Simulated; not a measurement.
# Band extrema and thermoelectric coefficients of KTaO3, part 2 of 3

Aim: where do the bands of KTaO3 have their extrema, how heavy are electrons and holes, and what Seebeck coefficient follows?

DFT PBEsol, scalar-relativistic, plane waves, PAW; PAW set soft_1.

So far, gap on the ground-state mesh (eV): step 2 (a first look on a coarse mesh) 2.12; step 3 (relaxing cell and atoms, k-mesh 6×6×6, smearing width 0.02 eV) 2.14. The relaxed cell has a = 3.984 Å (conventional setting).

## Step 4: Tight relaxation

The runs that follow take small differences, which need a base closer to rest than an ordinary relaxation gives.

Contents of input.yaml:

```yaml
crystal:
  lattice:
    - [3.9841843831, 0.0, 0.0]
    - [0.0, 3.9841843831, 0.0]
    - [0.0, 0.0, 3.9841843831]
  atoms:
    - { symbol: K, position: [0.5, 0.5, 0.5] }
    - { symbol: Ta, position: [0.0, 0.0, 0.0] }
    - { symbol: O, position: [0.5, 0.0, 0.0] }
    - { symbol: O, position: [0.0, 0.5, 0.0] }
    - { symbol: O, position: [0.0, 0.0, 0.5] }
kpoints:
  mp_grid: { grid: [6, 6, 6] }
hamiltonian:
  xc: pbesol
  pseudopotentials: { kind: paw, paw: { folder: soft_1 }, xc_functional: pbe }
scf:
  occupations: { method: fixed }
output:
  forces: true
  stress: true
  eigenvalues: true
  write_density: true
  write_potential: true
  elf: true
  volumetric_format: npy
basis:
  ecutwfc: 600.0
relax:
  adjacent_minimum: "off"
  f_tol: 0.001
  max_steps: 60
  cell: { stress_tol: 0.01 }
```

Command:

```console
dft run input.yaml --threads 4 --pin off --max-ram 10240MiB --backend cpu --events-out ev --progress --plain --runs-dir out
```

Numbers of over 12 decimals in the logs are rounded to 6 here.

What it wrote:

```text
[...]
Crystal: 5 atoms, lattice volume = 63.244 Å³
Basis set: ecut = 600 eV, 2103 PW (Γ), exchange–correlation on 64×64×64 points (8 copies of the dense FFT grid, shifted against one another)
Bands: 25, of which v1, the nominal top of the filled ones, is band 20 counted from 1 (19 counted from 0)
Symmetry: 48 space group operations
[...]
k-points: 20 of 216
[...]
SCF iter   1: F=—  HF=-13012.492117 eV  |F-HF|=—  |Δ(HF+E_count)|=         —  Δρ=5.50e-2  dr2=1.71e0  ethr=3.10e-3  ⟨swp⟩=4.3  Hψ=2130  notcnv=0  defer=46
[...]
SCF iter   8: F=-13012.041491 eV  HF=-13012.041491 eV  |F-HF|=6.85e-9  |Δ(HF+E_count)|=   2.61e-7  Δρ=2.92e-6  dr2=4.36e-9  ethr=2.50e-10  ⟨swp⟩=14.1  Hψ=3709  notcnv=0
SCF 1 converged in 8 iterations: F = -13012.041491 eV  dr2 = 4.36e-9
[...]
relax step   1: F+E_penalty+E_count = -13012.04149127 eV  Δ(F+E_penalty+E_count) = +0.000e0 eV  max|allowed force component| = 2.273e-29 eV/Å  Δτ_max = 0.0000 Å  P = -0.001 GPa  Ω = 63.244 Å³  (8 SCF iters, dr2 threshold 1.00e-7 eV, accepted)
[...]
SCF iter   6: F=-13012.041491 eV  HF=-13012.041491 eV  |F-HF|=1.82e-12  |Δ(HF+E_count)|=  1.27e-11  Δρ=6.32e-8  dr2=8.58e-13  ethr=1.00e-12  ⟨swp⟩=9.8  Hψ=2939  notcnv=0
SCF 2 converged in 6 iterations: F = -13012.041491 eV  dr2 = 8.58e-13
relax step   2: F+E_penalty+E_count = -13012.04149127 eV  Δ(F+E_penalty+E_count) = -8.513e-10 eV  max|allowed force component| = 3.683e-29 eV/Å  Δτ_max = 0.0000 Å  P = -0.001 GPa  Ω = 63.244 Å³  stress off target by 5.82e-4 GPa  SCF on the basis re-selected at this cell (its energy is not comparable with the rows above)  (6 SCF iters)
basis re-selected at this cell: Δ(F+E_penalty+E_count) = -8.513e-10 eV, ΔP = -0.000 GPa vs the last step (what re-selecting the basis moved, of the pressure what is left beyond the Pulay correction that the steps carried, after the strain that the cell walked since its last selection, with what the two solves' SCF thresholds leave and, on support functions, any second-order correction that the steps lacked; it is no  [...]
SCF converged after 6 iterations
Free energy (F): -13012.041491 eV
[...]
Internal energy: -13012.041491 eV  (E = F + TS)
E sigma→0 (E₀):  -13012.041491 eV
Fermi energy:    8.629796 eV
[...]
--- Stress (GPa, compression-positive) ---
       -0.000582       0.000000       0.000000
        0.000000      -0.000582       0.000000
        0.000000       0.000000      -0.000582
  P = ⅓ Tr σ = -0.0006 GPa (-0.006 kbar)
--- Band table (eV; the first three rows and the last of 20) ---
  k-point 0: bands = [... 16 lower, 7.5509, 8.0038, 8.0038, 8.0038, 10.7748, 10.7748, 10.7748, 15.1065, ... 1 higher]
  k-point 1: bands = [... 16 lower, 7.3179, 7.4242, 7.8898, 7.8898, 10.8143, 11.5838, 11.5838, 15.4949, ... 1 higher]
  k-point 2: bands = [... 16 lower, 6.6655, 7.1876, 7.8062, 7.8062, 10.8962, 12.9768, 12.9768, 15.5152, ... 1 higher]
  k-point 19: bands = [... 16 lower, 4.6895, 8.6298, 8.6298, 8.6298, 15.1464, 15.1464, 15.1464, 17.4336, ... 1 higher]
--- Relaxed structure (1 steps of the walk, 1 accepted, 1 SCFs on fresh bases) ---
[...]
cell:  # Å, volume = 63.2438 Å³
    - [3.9841843831, 0.0, 0.0]
    - [0.0, 3.9841843831, 0.0]
    - [0.0, 0.0, 3.9841843831]
  atoms:
    - { symbol: K, position: [0.5, 0.5, 0.5] }
    - { symbol: Ta, position: [0.0, 0.0, 0.0] }
    - { symbol: O, position: [0.5, 0.0, 0.0] }
    - { symbol: O, position: [0.0, 0.5, 0.0] }
    - { symbol: O, position: [0.0, 0.0, 0.5] }
```

The job ended after 1.8 s (4 threads of Arm Neoverse V2, shared host; peak memory 0.41 GiB; 6.1 s of CPU time).

Little changed from the start: no atom moved by 0.005 Å and no cell edge by 0.1 %.

Valence density in the ac plane at fractional y = 0.000, with atoms of Ta and O within 0.2 Å of it. It is the smooth field of the valence electrons, not physical close to the nuclei.

Ten even steps from '_' (0.0 e/Å³) to '@' (7.9 e/Å³), each cell a mean:
```
++++--....::**##++::__..==++
====..____..::--::..____::==
::..______________________..
..__________________________
::..____________________..::
**==..__________________::++
@@**::__________________--##
##++..__________________::**
--::..__________________..::
....______________________..
....______________________..
==--..____....::..______..--
++++--....::++**==..__..==++
==++==....--##@@**::..::==++
```
Columns run along a (4.0 Å), rows up along c (4.0 Å). Atoms in or near the plane, at fractional coordinates: Ta at (0.00, 0.00), O at (0.50, 0.00), O at (0.00, 0.50).

ELF in the ac plane at fractional y = 0.000, with atoms of Ta and O within 0.2 Å of it. It is the smooth field of the valence electrons, not physical close to the nuclei.

Ten even steps from '0' (0.01) to '9' (0.80), each cell a mean:
```
47836986894596
99625999983379
54213789852135
44311245421234
99741011002589
79973000004898
47984000015996
68973000014898
99951000002799
65421134311356
43112578741123
88514999973268
58835987994497
15846964794594
```
Columns run along a (4.0 Å), rows up along c (4.0 Å). Atoms in or near the plane, at fractional coordinates: Ta at (0.00, 0.00), O at (0.50, 0.00), O at (0.00, 0.50).

Electrostatic potential energy in the ac plane at fractional y = 0.000, with atoms of Ta and O within 0.2 Å of it. With pseudopotentials it is smooth inside the atoms' cores, unlike the true potential.

Ten even steps from '0' (-52 eV) to '9' (14 eV), each cell a mean:
```
00268532367510
12478755688631
45789999999865
78899999999987
57999999999986
34799999999963
13699999999952
23799999999953
46899999999975
78899999999988
56789999999876
23578876798742
00368633478520
00257421357410
```
Columns run along a (4.0 Å; values clipped at the 3rd and 97th percentile), rows up along c (4.0 Å). Atoms in or near the plane, at fractional coordinates: Ta at (0.00, 0.00), O at (0.50, 0.00), O at (0.00, 0.50).

## Step 5: Band mesh and path

A mesh of 12×12×12 points at fixed density shows where the extrema lie and feeds the interpolation.

input.yaml, the sections that differ from step 4:

```yaml
kpoints:
  mp_grid: { grid: [6, 6, 6] }
  band_path:
    path:
      - [[0.0, 0.0, 0.0], [0.0, 0.5, 0.0], [0.5, 0.5, 0.0], [0.0, 0.0, 0.0], [0.5, 0.5, 0.5], [0.0, 0.5, 0.0]]
      - [[0.5, 0.5, 0.5], [0.5, 0.5, 0.0]]
    npoints: 8
scf:
  occupations: { method: gaussian, width: 0.01 }
  n_extra_bands: 11
output:
  eigenvalues: true
  boltztrap: { nscf_kmesh: [12, 12, 12] }
checkpoint:
  read: start.run
  write: ck
  compress: false
  write_wavefunctions: false
  write_every: 100000
# crystal, hamiltonian, basis: as in step 4
# relax: removed
```

What it wrote:

```text
Warning: checkpoint.read: basis.xc_grid differs: saved 2, current 1 (points along each axis for each point of the dense box; where the key is left out runs that use forces, runs that use the stress, dielectric runs by a finite field, finite-displacement phonons, runs of phonons.displacement_patterns under a GGA or a meta-GGA, phonons by method: dfpt, dielectric runs by the response, runs on support functions, runs on [...]
[...]
Crystal: 5 atoms, lattice volume = 63.244 Å³
Basis set: ecut = 600 eV, 2103 PW (Γ)
Bands: 31, of which v1, the nominal top of the filled ones, is band 20 counted from 1 (19 counted from 0)
Symmetry: 48 space group operations
[...]
k-points: 20 of 216
[...]
SCF iter   2: F=-13012.041507 eV  HF=-13012.041507 eV  |F-HF|=6.73e-10  |Δ(HF+E_count)|=   1.51e-9  Δρ=2.57e-6  dr2=7.25e-10  ethr=7.10e-12  ⟨swp⟩=4.0  Hψ=1628  notcnv=0
SCF 1 converged in 2 iterations: F = -13012.041507 eV  dr2 = 7.25e-10
[...]
NSCF: frozen V_eff on 50 k-points
[...]
SCF converged after 2 iterations
Free energy (F): -13012.041507 eV
[...]
Internal energy: -13012.041507 eV  (E = F + TS)
E sigma→0 (E₀):  -13012.041507 eV
Fermi energy:    9.702310 eV
[...]
--- Band table (eV; the first three rows and the last of 20) ---
  k-point 0: bands = [... 16 lower, 7.5509, 8.0038, 8.0038, 8.0038, 10.7748, 10.7748, 10.7748, 15.1066, ... 7 higher]
  k-point 1: bands = [... 16 lower, 7.3179, 7.4242, 7.8898, 7.8898, 10.8144, 11.5838, 11.5838, 15.4952, ... 7 higher]
  k-point 2: bands = [... 16 lower, 6.6655, 7.1876, 7.8061, 7.8061, 10.8962, 12.9768, 12.9768, 15.5155, ... 7 higher]
  k-point 19: bands = [... 16 lower, 4.6896, 8.6298, 8.6298, 8.6298, 15.1464, 15.1464, 15.1464, 17.4336, ... 7 higher]
```

Run time: 2.9 s. Hardware: 4 threads; peak memory 0.41 GiB.

The electronic bands at the labelled points (eV, zero at the Fermi level of the run; v1 is the highest filled band, c1 the lowest empty one):

| point | v4 | v3 | v2 | v1 | c1 | c2 | c3 | c4 |
| --- | --- | --- | --- | --- | --- | --- | --- | --- |
| Γ | -2.15 | -1.70 | -1.70 | -1.70 | 1.07 | 1.07 | 1.07 | 5.40 |
| halfway | -2.77 | -2.40 | -1.86 | -1.86 | 1.15 | 2.59 | 2.59 | 5.80 |
| X | -3.25 | -2.63 | -1.93 | -1.93 | 1.24 | 3.97 | 3.97 | 5.82 |
| halfway | -2.72 | -2.49 | -2.49 | -1.62 | 2.69 | 3.99 | 4.48 | 6.53 |
| M | -2.71 | -2.52 | -2.52 | -1.11 | 4.01 | 4.01 | 5.30 | 6.65 |
| halfway | -2.66 | -2.41 | -2.35 | -1.75 | 2.56 | 2.72 | 3.39 | 6.34 |
| Γ | -2.15 | -1.70 | -1.70 | -1.70 | 1.07 | 1.07 | 1.07 | 5.40 |
| halfway | -4.12 | -1.91 | -1.91 | -1.64 | 3.37 | 3.50 | 3.50 | 7.73 |
| R | -5.01 | -1.07 | -1.07 | -1.07 | 5.44 | 5.44 | 5.44 | 7.73 |
| halfway | -4.09 | -1.89 | -1.75 | -1.52 | 3.52 | 4.47 | 4.58 | 8.52 |
| X | -3.25 | -2.63 | -1.93 | -1.93 | 1.24 | 3.97 | 3.97 | 5.82 |
| jump to R | -5.01 | -1.07 | -1.07 | -1.07 | 5.44 | 5.44 | 5.44 | 7.73 |
| halfway | -4.63 | -1.64 | -1.64 | -1.09 | 4.57 | 4.57 | 5.38 | 7.94 |
| M | -2.71 | -2.52 | -2.52 | -1.11 | 4.01 | 4.01 | 5.30 | 6.65 |

The path shows an indirect gap of 2.15 eV (valence top at R, conduction bottom at Γ). The least direct gap is 2.77 eV.

## Step 6: Effective masses

The curvature is taken from levels at small steps around each extremum, in 13 directions and at two step lengths.

input.yaml, the sections that differ from step 5:

```yaml
kpoints:
  mp_grid: { grid: [6, 6, 6] }
output:
  eigenvalues: true
  eigenstates:
    kpoints:
      - [0.0, 0.0, 0.0]
      - [0.005072821, 0.0, 0.0]
      - [0.0, 0.005072821, 0.0]
      - [0.0, 0.0, 0.005072821]
      - [0.003587026, 0.003587026, 0.0]
      - [0.003587026, -0.003587026, 0.0]
      - [0.003587026, 0.0, 0.003587026]
      - [0.003587026, 0.0, -0.003587026]
      [... 98 more points cut here ...]
# crystal, hamiltonian, scf, basis, checkpoint: as in step 5
```

What it wrote:

```text
[...]
Crystal: 5 atoms, lattice volume = 63.244 Å³
Basis set: ecut = 600 eV, 2103 PW (Γ)
Bands: 31, of which v1, the nominal top of the filled ones, is band 20 counted from 1 (19 counted from 0)
Symmetry: 48 space group operations
[...]
k-points: 20 of 216
[...]
SCF iter   2: F=-13012.041507 eV  HF=-13012.041507 eV  |F-HF|=6.73e-10  |Δ(HF+E_count)|=   1.51e-9  Δρ=2.57e-6  dr2=7.25e-10  ethr=7.10e-12  ⟨swp⟩=4.0  Hψ=1628  notcnv=0
SCF 1 converged in 2 iterations: F = -13012.041507 eV  dr2 = 7.25e-10
[...]
SCF converged after 2 iterations
Free energy (F): -13012.041507 eV
[...]
Internal energy: -13012.041507 eV  (E = F + TS)
E sigma→0 (E₀):  -13012.041507 eV
Fermi energy:    9.702310 eV
[...]
--- Band table (eV; the first three rows and the last of 20) ---
  k-point 0: bands = [... 16 lower, 7.5509, 8.0038, 8.0038, 8.0038, 10.7748, 10.7748, 10.7748, 15.1066, ... 7 higher]
  k-point 1: bands = [... 16 lower, 7.3179, 7.4242, 7.8898, 7.8898, 10.8144, 11.5838, 11.5838, 15.4952, ... 7 higher]
  k-point 2: bands = [... 16 lower, 6.6655, 7.1876, 7.8061, 7.8061, 10.8962, 12.9768, 12.9768, 15.5155, ... 7 higher]
  k-point 19: bands = [... 16 lower, 4.6896, 8.6298, 8.6298, 8.6298, 15.1464, 15.1464, 15.1464, 17.4336, ... 7 higher]
```

Elapsed: 2.8 s, on 4 threads; peak memory 0.44 GiB; 10 s of CPU time.

This step gave:

```
gap                             : 2.145 eV
least direct gap at the extrema : 2.771 eV
```

Principal masses from central differences at 0.008 and 0.03 1/Å; none where several bands meet, where no mass tensor could be fitted or where the gap at the point is too small for a parabola. Band extrema:

```csv
band,point,k1,k2,k3,valleys in the zone,degeneracy,E - E_VBM (eV),direct gap there (eV),m1 (m_e),m2 (m_e),m3 (m_e),DOS mass of one valley (m_e),conductivity mass (m_e),non-parabolicity (1/eV)
conduction,Γ,0,0,0,1,3,2.145,2.771,-,-,-,-,-,-
valence,R,-0.5,-0.5,-0.5,1,3,0,6.517,-,-,-,-,-,-
```

Cartesian directions of the cell. Directional masses, by row:

```csv
band,point,branch from the edge,offset from the edge (eV),m along 100 (m_e),m along 010 (m_e),m along 001 (m_e),m along 110 (m_e),m along 101 (m_e),m along 011 (m_e),m along 111 (m_e)
conduction,Γ,1,0,6.14,6.14,6.14,0.581,0.581,0.581,0.446
conduction,Γ,2,0,0.264,0.264,0.264,0.447,0.447,0.447,0.363
conduction,Γ,3,0,0.264,0.264,0.264,0.264,0.264,0.264,0.363
valence,R,1,0,23.6,23.6,23.6,3.06,3.06,3.06,2.37
valence,R,2,0,0.985,0.985,0.985,1.37,1.37,1.37,1.21
valence,R,3,0,0.985,0.985,0.985,0.986,0.986,0.986,1.21
```

The band alignment (eV, zero at the valence-band maximum):

```csv
,energy (eV)
conduction Γ,2.15
conduction Γ,2.15
conduction Γ,2.15
valence R,0.00
valence R,0.00
valence R,0.00
```

The refined gap is 2.145 eV, within a few meV of the value on the ground-state mesh. The valence top is threefold here, which spin–orbit coupling would split.

(Part 2 of 3 ends here.)

[Launcher and loader lines and one remark on files are left out of these logs.]

[Logs are printed without paths, hosts, clocks, repeated set-up lines and the standing remarks that a program may print on its own settings, such as how far it seeks lower states.]

[Hosts, paths, dates, database ids (printed as entryN), source tags and the programs' standing remarks are cut or masked in the printed files.]
